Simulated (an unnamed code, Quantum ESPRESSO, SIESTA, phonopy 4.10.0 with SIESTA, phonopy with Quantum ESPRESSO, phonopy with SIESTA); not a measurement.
# BN (P6_3/mmc): converging finite-displacement phonons, part 3 of 3

Aim: how the phonons of BN (P6_3/mmc) from displaced cells move with one setting.

Quantum ESPRESSO 7.5; DFT LDA, scalar-relativistic, plane waves, JTH PAW pseudopotentials (first level; the others are named where they enter).

So far, highest optical zone-centre mode (no LO-TO term) (cm⁻¹): step 5 (from forces to phonons, Quantum ESPRESSO LDA (own cell)) 1387; step 7 (force constants by phonopy, cutoff 600 Ry) 1450; step 10 (force constants by phonopy, cutoff 80 Ry) 1461; step 13 (force constants by phonopy, cutoff 150 Ry) 1452; step 16 (force constants by phonopy, cutoff 250 Ry) 1452.

The database entry behind the starting cell differs from later determinations by our own check (about 0.3 % short, minor phase), so it need not match the best structure at ambient conditions.

## 18. Forces on displaced atoms, cutoff 400 Ry

Level of this step: DFT LDA, numerical atomic orbitals (DZP), PseudoDojo norm-conserving pseudopotentials converted to PSML (SIESTA).

Input file forces.py:

```python
import os
import numpy as np
from ase.io import read, write
from ase.units import Rydberg
from ase.calculators.siesta import Siesta
from ase.calculators.siesta.parameters import Species
from glob import glob

def calculator(label):
    return Siesta(label='siesta', directory=label, command='mpirun -n 4 siesta < PREFIX.fdf > PREFIX.out', xc='PW92', basis_set='DZP',
                  energy_shift=0.005 * Rydberg, mesh_cutoff=400 * Rydberg, spin='non-polarized', pseudo_path=os.path.abspath('pseudo'), symlink_pseudos=True,
                  species=[Species(symbol=e, basis_set='DZP', pseudopotential=e + '.psml') for e in ['B', 'N']],
                  fdf_arguments={'kgrid.MonkhorstPack': ['9 0 0 0.0', '0 9 0 0.0', '0 0 4 0.0'], 'SCF.DM.Tolerance': 1e-6, 'MaxSCFIterations': 200, 'SCF.MustConverge': True,
                                 'ElectronicTemperature': '0.01 eV', 'SCF.Mixer.Weight': 0.2, 'SCF.Mixer.History': 8, 'Diag.ParallelOverK': True})

forces = []
for name in sorted(glob('POSCAR-*')):
    atoms = read(name, format='vasp')
    atoms.calc = calculator(name.replace('POSCAR', 'disp'))
    forces.append(atoms.get_forces())
    print(name, 'energy', round(atoms.get_potential_energy(), 6), 'eV  largest force', round(float(abs(forces[-1]).max()), 5), 'eV/A', flush=True)
np.save('forces.npy', np.array(forces))
```

Input file POSCAR:

```
B  N 
 1.0000000000000000
     2.4876732072089536    0.0000000000000000    0.0000000000000000
    -1.2438366036044768    2.1543881937568634    0.0000000000000000
     0.0000000000000000    0.0000000000000000    6.4313545000000021
 B   N  
   2   2
Direct
  0.3333333333333333  0.6666666666666666  0.2500000000000000
  0.6666666666666666  0.3333333333333333  0.7500000000000000
  0.3333333333333333  0.6666666666666666  0.7500000000000000
  0.6666666666666666  0.3333333333333333  0.2500000000000000
```

Input file displace.py:

```python
import phonopy
from phonopy.interface.calculator import read_crystal_structure, write_supercells_with_displacements

cell, info = read_crystal_structure('POSCAR', interface_mode='vasp')
ph = phonopy.Phonopy(cell, supercell_matrix=[1, 1, 1], primitive_matrix='P')
ph.generate_displacements(distance=0.02)
write_supercells_with_displacements('vasp', ph.supercell, ph.supercells_with_displacements)
ph.save('phonopy_disp.yaml')
print(len(ph.supercells_with_displacements), 'displaced supercells of', len(ph.supercell), 'atoms')
```

On the command line:

```bash
> python displace.py
> python forces.py
```

What it wrote:

```text
POSCAR-001 energy -729.666144 eV  largest force 0.34104 eV/A
POSCAR-002 energy -729.666117 eV  largest force 0.34202 eV/A
```

Hardware: 4 MPI ranks of Arm Neoverse V1, shared host.

The largest force component is 0.34 eV/Å.

## 19. Force constants by phonopy, cutoff 400 Ry

Input file phonons.py:

```python
import numpy as np
import phonopy

ph = phonopy.load('phonopy_disp.yaml', produce_fc=False, is_nac=False)
f = np.load('forces.npy')
ph.forces = f - f.mean(axis=1, keepdims=True)
ph.produce_force_constants()
ph.symmetrize_force_constants()
ph.run_qpoints([[0, 0, 0]])
print('THz', np.round(ph.qpoints.frequencies[0], 3))
ph.set_irreps([0, 0, 0], degeneracy_tolerance=0.05)
ph.show_irreps()
```

On the command line:

```bash
> python phonons.py
```

What it wrote:

```text
THz [-0.    -0.     0.     2.33   2.33   3.49  21.686 23.608 43.487 43.487
 43.497 43.497]

-------------------------------
  Irreducible representations
-------------------------------
q-point: [0. 0. 0.]
Point group: 6/mmm
Point group at q-point: 6/mmm

Original rotation matrices:

     1         2         3         4         5         6
 --------  --------  --------  --------  --------  --------
  1  0  0  -1  0  0   1 -1  0  -1  1  0   0 -1  0   0  1  0
  0  1  0   0 -1  0   1  0  0  -1  0  0   1 -1  0  -1  1  0
  0  0  1   0  0 -1   0  0  1   0  0 -1   0  0  1   0  0 -1

     7         8         9        10        11        12
 --------  --------  --------  --------  --------  --------
[...]
13        14        15        16        17        18
 --------  --------  --------  --------  --------  --------
[...]
19        20        21        22        23        24
[...]
Transformation matrix:

 1.000  0.000  0.000
 0.000  1.000  0.000
 0.000  0.000  1.000

Rotation matrices after transformation matrix:

     E         i        C6        S3        C3        S6
[...]
C2        sgh       C3        S6        C6        S3
[...]
C2''       sgv       C2'       sgd      C2''       sgv
 --------  --------  --------  --------  --------  --------
[...]
C2'       sgd      C2''       sgv       C2'       sgd
 --------  --------  --------  --------  --------  --------
[...]
1  0  0  -1  0  0   1 -1  0  -1  1  0   0 -1  0   0  1  0
  0  0 -1   0  0  1   0  0 -1   0  0  1   0  0 -1   0  0  1

Character table:

  1 (  -0.000): Not found. Try adjusting tolerance value in IRREPS.
    ( 3,   0.0) ( 3, 180.0) ( 2,   0.0) ( 2, 180.0) ( 0,   0.0) ( 0,   0.0)
    ( 1, 180.0) ( 1,   0.0) ( 0,   0.0) ( 0,   0.0) ( 2,   0.0) ( 2, 180.0)
    ( 1, 180.0) ( 1,   0.0) ( 1, 180.0) ( 1,   0.0) ( 1, 180.0) ( 1,   0.0)
[...]
4 (   2.330): E2g
[...]
6 (   3.490): B1g
[...]
7 (  21.686): A2u
[...]
8 (  23.608): B1g
[...]
9 (  43.487): Not found. Try adjusting tolerance value in IRREPS.
[...]
( 0,   0.0) ( 0,   0.0) ( 0,   0.0) ( 0,   0.0) ( 0,   0.0) ( 0,   0.0)
    ( 0,   0.0) ( 0,   0.0) ( 0,   0.0) ( 0,   0.0) ( 0,   0.0) ( 0,   0.0)
```

The highest optical mode goes from 1387 cm⁻¹ in the first run to 1451 cm⁻¹ in the same cell.

## 20. Side by side: Quantum ESPRESSO LDA JTH PAW 50 (own cell) and SIESTA LDA DZP, grid 400 Ry

Modes are paired by rank here, not by symmetry.

Numbers from this step:

```
root-mean-square difference : 45.43 cm⁻¹
largest difference          : 63.6 cm⁻¹
```

Mode numbers are those of the first run; the acoustic modes at Γ are left out. Frequencies side by side, by row:

```
q (reciprocal lattice)  mode  Quantum ESPRESSO LDA JTH PAW 50 (own cell) (cm⁻¹)  SIESTA LDA DZP, grid 400 Ry (cm⁻¹)
                 0 0 0     4                                              52.33                               77.72
                 0 0 0     5                                              52.33                               77.72
                 0 0 0     6                                              121.2                               116.4
                 0 0 0     7                                              748.6                               723.4
                 0 0 0     8                                              810.5                               787.5
                 0 0 0     9                                               1387                                1451
                 0 0 0    10                                               1387                                1451
                 0 0 0    11                                               1387                                1451
                 0 0 0    12                                               1387                                1451
```

The largest difference on the solved modes is 63.6 cm⁻¹, 4.6 % of the first level's highest frequency, between 1387 and 1451 cm⁻¹ as paired by rank.

## 21. All levels side by side

Results are set side by side.

Optical modes at the zone centre, no LO-TO term. Levels:

```
                                     level  volume (Å³/atom)  highest (cm⁻¹)  median (cm⁻¹)  lowest optical (cm⁻¹)  imaginary modes
Quantum ESPRESSO LDA JTH PAW 50 (own cell)             8.617            1387          810.5                   52.3                0
               SIESTA LDA DZP, grid 600 Ry             8.617            1450          788.3                   61.9                0
                SIESTA LDA DZP, grid 80 Ry             8.617            1461          800.5                  178.6                0
               SIESTA LDA DZP, grid 150 Ry             8.617            1452          788.6                   79.9                0
               SIESTA LDA DZP, grid 250 Ry             8.617            1452          788.7                   84.2                0
               SIESTA LDA DZP, grid 400 Ry             8.617            1451          787.5                   77.7                0
```

The highest mode spans 1387.3 to 1461.0 cm⁻¹ over the rows.

## 22. Results

```
space group after relaxation                                                : P6_3/mmc
highest and lowest optical mode, Quantum ESPRESSO LDA JTH PAW 50 (own cell) : 1387 and 52 cm⁻¹
highest and lowest optical mode, SIESTA LDA DZP, grid 600 Ry                : 1450 and 62 cm⁻¹
highest and lowest optical mode, SIESTA LDA DZP, grid 80 Ry                 : 1461 and 179 cm⁻¹
highest and lowest optical mode, SIESTA LDA DZP, grid 150 Ry                : 1452 and 80 cm⁻¹
highest and lowest optical mode, SIESTA LDA DZP, grid 250 Ry                : 1452 and 84 cm⁻¹
highest and lowest optical mode, SIESTA LDA DZP, grid 400 Ry                : 1451 and 78 cm⁻¹
highest optical zone-centre mode (no LO-TO term) (first level)              : 1387 cm⁻¹
```

In words: No other member holds the modes within 14 cm⁻¹ of grid 600 Ry; the nearest moves one by 15.8 cm⁻¹, so the series doesn't show convergence. Against the plane-wave reference grid 600 Ry misses by 3.1 % of its highest frequency (root mean square), an offset that the series doesn't resolve (program, basis, potentials). With Quantum ESPRESSO LDA the optical modes of BN at the zone centre run from 52 to 1387 cm⁻¹, so it is stable at Γ. Without the LO-TO term the highest polar mode is the transverse one. No row of the table has an imaginary mode at the zone centre; other wavevectors were not solved. All members share one cell. These are harmonic frequencies at zero temperature: anharmonic shifts and linewidths and thermal expansion are left out. The unnamed code's run uses PAW files made for PBE under another functional.

[Host names and launcher messages were left out of these logs when they were recorded.]

[Logs are printed without paths, hosts, clocks, repeated set-up lines and the standing remarks that a program may print on its own settings, such as how far it seeks lower states.]

[Hosts, paths, dates, database ids (printed as entryN), source tags and the programs' standing remarks are cut or masked in the printed files.]
